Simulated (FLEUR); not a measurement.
# EuS: which magnetic order is lowest, part 2 of 3

Aim: find out whether EuS carries moments, and which collinear order costs least.

FLEUR MaX-R8.1; PW91 with U = 4.8 eV on Eu f; all-electron FLAPW, Dirac cores, scalar-relativistic bands.

So far, largest spin moment in the muffin-tin sphere (μB): step 2 (order 1, typed as ferro +) 6.93.

The database entry behind the starting cell differs from later determinations by our own check (0.1 to 0.3 % short, probably kX units), so it need not match the best structure at ambient conditions.

## (3) Run 2 (antiferro q=(0,1/2,1/2) +-)

Another pattern of signs weighs the neighbour shells otherwise.

The cell is doubled to 4 atoms to hold this order. The mesh is halved along the doubled vector, so that both cells sample the same points. The k list default-1 (kpts.xml, not shown) is a Γ-centred 6×3×6 mesh.

The input, inp.xml:

```
<?xml version="1.0" encoding="UTF-8" standalone="no"?>
<fleurInput fleurInputVersion="0.39">
   <comment>
      EuS
   </comment>
   <calculationSetup>
      <cutoffs Kmax="3.6" Gmax="10.8" GmaxXC="10.8" numbands="0"/>
      <scfLoop itmax="130" minDistance="0.0001" maxIterBroyd="15" imix="Anderson" alpha="0.05" precondParam="0.0" spinf="2.0" sdNocoIR="T"/>
      <coreElectrons ctail="T" frcor="F" kcrel="0" coretail_lmax="0"/>
      <xcFunctional name="pw91" relativisticCorrections="F"/>
      <magnetism jspins="2"/>
      <soc l_soc="F" theta="0.0" phi="0.0" spav="F"/>
      <expertModes spex="0" secvar="F"/>
      <geometryOptimization l_f="F" forcealpha="1.0" forcemix="BFGS" epsdisp="0.00001" epsforce="0.00001"/>
      <ldaU l_linMix="F" mixParam="0.05" spinf="1.0"/>
   </calculationSetup>
   <cell>
      <bzIntegration valenceElectrons="46.0" mode="hist" fermiSmearingEnergy="0.00110248">
         <kPointListSelection listName="default-1"/>
         <xi:include xmlns:xi="http://www.w3.org/2001/XInclude" href="kpts.xml"> </xi:include>
      </bzIntegration>
      <xi:include xmlns:xi="http://www.w3.org/2001/XInclude" href="sym.xml"> </xi:include>
      <bulkLattice scale="1.0">
         <bravaisMatrix>
            <row-1>    0.0000000000000000     5.6285492621210995     5.6285492621210995</row-1>
            <row-2>   11.2570985242421990     0.0000000000000000    11.2570985242421990</row-2>
            <row-3>   11.2570985242421990     5.6285492621210995     5.6285492621210995</row-3>
         </bravaisMatrix>
      </bulkLattice>
   </cell>
   <atomSpecies>
      <species name="Europium (7.000" element="Eu" atomicNumber="63">
         <mtSphere radius="2.8" gridPoints="925" logIncrement="0.014"/>
         <atomicCutoffs lmax="10" lnonsphr="8"/>
         <electronConfig flipSpins="F">
            <coreConfig>(1s1/2) (2s1/2) (2p1/2) (2p3/2) (3s1/2) (3p1/2) (3p3/2) (4s1/2) (3d3/2) (3d5/2) (4p1/2) (4p3/2) (4d3/2) (4d5/2)</coreConfig>
            <valenceConfig>(5s1/2) (5p1/2) (5p3/2) (6s1/2) (4f5/2) (4f7/2)</valenceConfig>
            <stateOccupation state="(4f5/2)" spinUp="3.0" spinDown="0.0"/>
            <stateOccupation state="(4f7/2)" spinUp="4.0" spinDown="0.0"/>
         </electronConfig>
         <energyParameters s="6" p="6" d="5" f="4"/>
         <ldaU l="3" U="4.8" J="0.0" l_amf="F"/>
         <lo type="SCLO" l="0" n="5" eDeriv="0"/>
         <lo type="SCLO" l="1" n="5" eDeriv="0"/>
      </species>
      <species name="Europium (-7.000" element="Eu" atomicNumber="63">
         <mtSphere radius="2.8" gridPoints="925" logIncrement="0.014"/>
         <atomicCutoffs lmax="10" lnonsphr="8"/>
         <electronConfig flipSpins="F">
            <coreConfig>(1s1/2) (2s1/2) (2p1/2) (2p3/2) (3s1/2) (3p1/2) (3p3/2) (4s1/2) (3d3/2) (3d5/2) (4p1/2) (4p3/2) (4d3/2) (4d5/2)</coreConfig>
            <valenceConfig>(5s1/2) (5p1/2) (5p3/2) (6s1/2) (4f5/2) (4f7/2)</valenceConfig>
            <stateOccupation state="(4f5/2)" spinUp="0.0" spinDown="3.0"/>
            <stateOccupation state="(4f7/2)" spinUp="0.0" spinDown="4.0"/>
         </electronConfig>
         <energyParameters s="6" p="6" d="5" f="4"/>
         <ldaU l="3" U="4.8" J="0.0" l_amf="F"/>
         <lo type="SCLO" l="0" n="5" eDeriv="0"/>
         <lo type="SCLO" l="1" n="5" eDeriv="0"/>
      </species>
      <species name="Sulfur (S)" element="S" atomicNumber="16">
         <mtSphere radius="2.17" gridPoints="717" logIncrement="0.016"/>
         <atomicCutoffs lmax="8" lnonsphr="6"/>
         <electronConfig flipSpins="F">
            <coreConfig>(1s1/2) (2s1/2) (2p1/2) (2p3/2)</coreConfig>
            <valenceConfig>(3s1/2) (3p1/2) (3p3/2)</valenceConfig>
            <stateOccupation state="(3p1/2)" spinUp="0.666667" spinDown="0.666667"/>
            <stateOccupation state="(3p3/2)" spinUp="1.333333" spinDown="1.333333"/>
         </electronConfig>
         <energyParameters s="3" p="3" d="3" f="4"/>
      </species>
   </atomSpecies>
   <atomGroups>
      <atomGroup species="Europium (7.000">
         <relPos label="                   1">.0000000000 .0000000000 .0000000000</relPos>
         <force calculate="T" relaxXYZ="TTT"/>
      </atomGroup>
      <atomGroup species="Europium (-7.000">
         <relPos label="                   2">.0000000000 1.000/2.000 .0000000000</relPos>
         <force calculate="T" relaxXYZ="TTT"/>
      </atomGroup>
      <atomGroup species="Sulfur (S)">
         <relPos label="                   3">1.000/2.000 .0000000000 1.000/2.000</relPos>
         <force calculate="T" relaxXYZ="TTT"/>
      </atomGroup>
      <atomGroup species="Sulfur (S)">
         <relPos label="                   4">1.000/2.000 1.000/2.000 1.000/2.000</relPos>
         <force calculate="T" relaxXYZ="TTT"/>
      </atomGroup>
   </atomGroups>
   <output dos="F" band="F" slice="F">
      <bandDOS minEnergy="-.5*Htr" maxEnergy="0.5*Htr" sigma="0.015" storeEVData="T"/>
      <plotting iplot="0" polar="F">
         <plot TwoD="T" vec1="  1.0  0.0  0.0" vec2="  0.0  1.0  0.0" vec3="  0.0  0.0  1.0" zero="  0.0  0.0  0.0" file="plot"/>
      </plotting>
      <moessbauerParams electricFieldGradient="F" isomerShift="F" coreHyperfine="F" valenceHyperfine="F"/>
   </output>
</fleurInput>
```

The input, crystal.txt:

```
EuS
&input film=F cartesian=F /
0.00000000000  2.97850000000  2.97850000000
5.95700000000  0.00000000000  5.95700000000
5.95700000000  2.97850000000  2.97850000000
1.8897261246
1.0 1.0 1.0

4
63 0.00000000000  0.00000000000  0.00000000000 : 7.000
63 0.00000000000  0.50000000000  0.00000000000 : -7.000
16 0.50000000000  0.00000000000  0.50000000000
16 0.50000000000  0.50000000000  0.50000000000

&kpt div1=6 div2=3 div3=6 gamma=T /
```

Command:

```bash
$ OMP_NUM_THREADS=1 inpgen -f crystal.txt > inpgen.log  # inp.xml is then edited as shown
$ OMP_NUM_THREADS=1 mpirun -n 4 fleur_MPI > fleur.log
```

The log of the run:

```text
[banner, memory and clock lines left out]
Welcome to FLEUR        (www.flapw.de)
      MaX-Release 8.1          (www.max-centre.eu)

 ========== k-point set info ==========
 Selected k-point list: default-1
 k-point list type: mesh
 0 x 0 x 0
 Number of k points: 36

 ------------Calculation Setup---------------------------
 Number of PE/node        :            4
 Number of OMP-threads    :            1
 k-points in parallel     :            4
 pe's per k-point         :            1
 No of k-point loops      :            9
 Eigenvalue solver        :       lapack
 Number of basis functions:          601
 Approximate size of matrices (H+S) per k-point:         0.005 GB
 Iteration:     1   Distance:       6.77037887 me/bohr^3
 Iteration:     2   Distance:       5.93330325 me/bohr^3
 Iteration:     3   Distance:       2.93321140 me/bohr^3
 Iteration:     4   Distance:       2.41790001 me/bohr^3
 Iteration:     5   Distance:       1.62543240 me/bohr^3
 Iteration:     6   Distance:       0.38287775 me/bohr^3
 Iteration:     7   Distance:       0.27803981 me/bohr^3
 Iteration:     8   Distance:       0.07402968 me/bohr^3
 Iteration:     9   Distance:       0.03125531 me/bohr^3
 Iteration:    10   Distance:       0.00779411 me/bohr^3
 Iteration:    11   Distance:       0.00592890 me/bohr^3
 Iteration:    12   Distance:       0.00081964 me/bohr^3
 Iteration:    13   Distance:       0.00027617 me/bohr^3
 Iteration:    14   Distance:       0.00022660 me/bohr^3
 Iteration:    15   Distance:       0.00003182 me/bohr^3

 ********************************************************************
 Run finished successfully
 Stop message:
   all done
 ********************************************************************

--- out.xml (last complete iteration) ---
<iteration numberForCurrentRun="   15" overallNumber="   15">
         [... left out ...]
         <bandgap value="0.7345286237" units="eV"/>
         <sumValenceSingleParticleEnergies value="-5.6071542894" units="Htr"/>
         <FermiEnergy value="0.2339320338" units="Htr"/>
         <valenceDensity>
            <mtCharges spin="1">
               <mtCharge atomType="1" total="11.0385416" s="1.0415078" p="2.9371559" d="0.1800168" f="6.8767612"/>
               <mtCharge atomType="2" total="4.1142738" s="1.0337276" p="2.9095379" d="0.1477138" f="0.0201710"/>
               <mtCharge atomType="3" total="2.2530562" s="0.7505399" p="1.4959519" d="0.0056773" f="0.0007050"/>
               <mtCharge atomType="4" total="2.2317052" s="0.7485997" p="1.4743890" d="0.0076096" f="0.0008801"/>
            </mtCharges>
            <mtCharges spin="2">
               <mtCharge atomType="1" total="4.1142738" s="1.0337276" p="2.9095379" d="0.1477138" f="0.0201710"/>
               <mtCharge atomType="2" total="11.0385416" s="1.0415078" p="2.9371559" d="0.1800168" f="6.8767612"/>
               <mtCharge atomType="3" total="2.2317052" s="0.7485997" p="1.4743890" d="0.0076096" f="0.0008801"/>
               <mtCharge atomType="4" total="2.2530562" s="0.7505399" p="1.4959519" d="0.0056773" f="0.0007050"/>
            </mtCharges>
            <spinDependentCharge spin="1" total="23.0000000" interstitial="3.3624231" mtSpheres="19.6375769"/>
            <spinDependentCharge spin="2" total="23.0000000" interstitial="3.3624231" mtSpheres="19.6375769"/>
            <totalCharge value="46.0000000000"/>
         </valenceDensity>
         [... left out ...]
         <magneticMomentsInMTSpheres units="muBohr">
            <globalMagMoment atomType="1" vec="0.00000   0.00000   6.92427"/>
            <localMagMoment atomType="1" vec="0.00000   0.00000   6.92427"/>
            <globalMagMoment atomType="2" vec="0.00000   0.00000  -6.92427"/>
            <localMagMoment atomType="2" vec="0.00000   0.00000  -6.92427"/>
            <globalMagMoment atomType="3" vec="0.00000   0.00000   0.02135"/>
            <localMagMoment atomType="3" vec="0.00000   0.00000   0.02135"/>
            <globalMagMoment atomType="4" vec="0.00000   0.00000  -0.02135"/>
            <localMagMoment atomType="4" vec="0.00000   0.00000  -0.02135"/>
         </magneticMomentsInMTSpheres>
         [... left out ...]
         <totalEnergy value="   -22506.5464090537" units="Htr">
            <sumOfEigenvalues value="   -13796.0456712486">
               <coreElectrons value="-13790.4385169592"/>
               <valenceElectrons value="-5.6071542894"/>
            </sumOfEigenvalues>
            <densityCoulombPotentialIntegral value="-37495.7061617000"/>
            <densityEffectivePotentialIntegral value="-38202.5440966275"/>
            <chargeDenXCDenIntegral value="-541.8341509407"/>
            <FockExchangeEnergyValence value="0.0000000000"/>
            <FockExchangeEnergyCore value="0.0000000000"/>
         [... left out ...]
            <dftUCorrection value="-1.1916983884"/>
            <tkbTimesEntropy value="0.0000000000"/>
            <freeEnergy value="-22506.5464090537"/>
            <extrapolationTo0K value="-22506.5464090537"/>
         </totalEnergy>
         [... left out ...]
         <ldaUDensityMatrixConvergence>
            <distance spin="1" distance="0.000000"/>
            <distance spin="2" distance="0.000000"/>
         </ldaUDensityMatrixConvergence>
         <densityConvergence units="me/bohr^3">
            <chargeDensity spin="1" distance="0.0000176522"/>
            <chargeDensity spin="2" distance="0.0000176522"/>
            <overallChargeDensity distance="0.0000318220"/>
            <spinDensity distance="0.0000152894"/>
         </densityConvergence>
      </iteration>
```

Run time: 65 s. Hardware: 4 MPI ranks of Arm Neoverse V1, shared host; peak memory 0.46 GiB.

Spin moment in the muffin-tin sphere by atom:

```tsv
atom	spin moment in the muffin-tin sphere (μB)
Eu1	6.92
Eu2	-6.92
S3	0.02
S4	-0.02
```

This step gave:

```
free energy                                                       : -612434.3274 eV
program's band gap on this mesh (in a metal only a level spacing) : 0.7345 eV
magnetization                                                     : 0 μB
final state                                                       : antiferromagnetic
```

It lies 7.31 meV a seeded atom over the first start, and its largest moment is 6.92 μB against 6.93 μB.

## (4) Run 3 (antiferro q=(0,0,1/2) +-)

An opposed order shows whether neighbours prefer unlike signs.

The cell is doubled to 4 atoms to hold this order. The mesh is halved along the doubled vector, so that both cells sample the same points. The k list default-1 (kpts.xml, not shown) is a Γ-centred 6×6×3 mesh.

Edit inp.xml of step 3 so:

```diff
@@ -25,4 +25,4 @@
             <row-1>    0.0000000000000000     5.6285492621210995     5.6285492621210995</row-1>
-            <row-2>   11.2570985242421990     0.0000000000000000    11.2570985242421990</row-2>
-            <row-3>   11.2570985242421990     5.6285492621210995     5.6285492621210995</row-3>
+            <row-2>    5.6285492621210995     0.0000000000000000     5.6285492621210995</row-2>
+            <row-3>   11.2570985242421990    11.2570985242421990     0.0000000000000000</row-3>
          </bravaisMatrix>
@@ -77,3 +77,3 @@
       <atomGroup species="Europium (-7.000">
-         <relPos label="                   2">.0000000000 1.000/2.000 .0000000000</relPos>
+         <relPos label="                   2">.0000000000 .0000000000 1.000/2.000</relPos>
          <force calculate="T" relaxXYZ="TTT"/>
@@ -81,7 +81,4 @@
       <atomGroup species="Sulfur (S)">
-         <relPos label="                   3">1.000/2.000 .0000000000 1.000/2.000</relPos>
-         <force calculate="T" relaxXYZ="TTT"/>
-      </atomGroup>
-      <atomGroup species="Sulfur (S)">
-         <relPos label="                   4">1.000/2.000 1.000/2.000 1.000/2.000</relPos>
+         <relPos label="                   3">1.000/2.000 1.000/2.000 1.000/4.000</relPos>
+         <relPos label="                   4">1.000/2.000 1.000/2.000 -1.000/4.000</relPos>
          <force calculate="T" relaxXYZ="TTT"/>
```

The input, crystal.txt:

```
EuS
&input film=F cartesian=F /
0.00000000000  2.97850000000  2.97850000000
2.97850000000  0.00000000000  2.97850000000
5.95700000000  5.95700000000  0.00000000000
1.8897261246
1.0 1.0 1.0

4
63 0.00000000000  0.00000000000  0.00000000000 : 7.000
63 0.00000000000  0.00000000000  0.50000000000 : -7.000
16 0.50000000000  0.50000000000  0.25000000000
16 0.50000000000  0.50000000000  0.75000000000

&kpt div1=6 div2=6 div3=3 gamma=T /
```

The log of the run:

```text
[banner, memory and clock lines left out]
Welcome to FLEUR        (www.flapw.de)
      MaX-Release 8.1          (www.max-centre.eu)

 ========== k-point set info ==========
 Selected k-point list: default-1
 k-point list type: mesh
 0 x 0 x 0
 Number of k points: 36

 [... set-up left out ...]
 Iteration:     1   Distance:       6.76092533 me/bohr^3
 Iteration:     2   Distance:       5.92752673 me/bohr^3
 Iteration:     3   Distance:       2.92647025 me/bohr^3
 Iteration:     4   Distance:       2.40057190 me/bohr^3
 Iteration:     5   Distance:       1.61668075 me/bohr^3
[...]
[... left out ...]
            <freeEnergy value="-22506.5466338837"/>
            <extrapolationTo0K value="-22506.5466338837"/>
         </totalEnergy>
         [... left out ...]
         <ldaUDensityMatrixConvergence>
            <distance spin="1" distance="0.000001"/>
            <distance spin="2" distance="0.000001"/>
         </ldaUDensityMatrixConvergence>
         <densityConvergence units="me/bohr^3">
            <chargeDensity spin="1" distance="0.0000191718"/>
            <chargeDensity spin="2" distance="0.0000191736"/>
            <overallChargeDensity distance="0.0000361722"/>
            <spinDensity distance="0.0000127258"/>
         </densityConvergence>
      </iteration>
```

It took 58 s on 4 MPI ranks; peak memory 0.43 GiB; 3.8 min of CPU time.

Spin moment in the muffin-tin sphere by atom:

```tsv
atom	spin moment in the muffin-tin sphere (μB)
Eu1	6.93
Eu2	-6.93
S3	0.00
S4	0.00
```

Numbers from this step:

```
free energy                                                       : -612434.3335 eV
program's band gap on this mesh (in a metal only a level spacing) : 0.8375 eV
magnetization                                                     : 0 μB
final state                                                       : antiferromagnetic
```

It lies 4.25 meV a seeded atom over the first start, and its largest moment is 6.93 μB against 6.93 μB.

[end of part 2 of 3]

[Logs and program files are shortened in this print: banners, set-up blocks, solver, clock and traceback lines can be left out without a mark of their own.]

[Logs are printed without paths, hosts, clocks, repeated set-up lines and the standing remarks that a program may print on its own settings, such as how far it seeks lower states.]

[Hosts, paths, dates, database ids (printed as entryN), source tags and the programs' standing remarks are cut or masked in the printed files.]

[Where a cell is said to come from a database of computed structures, the database is the Materials Project.]
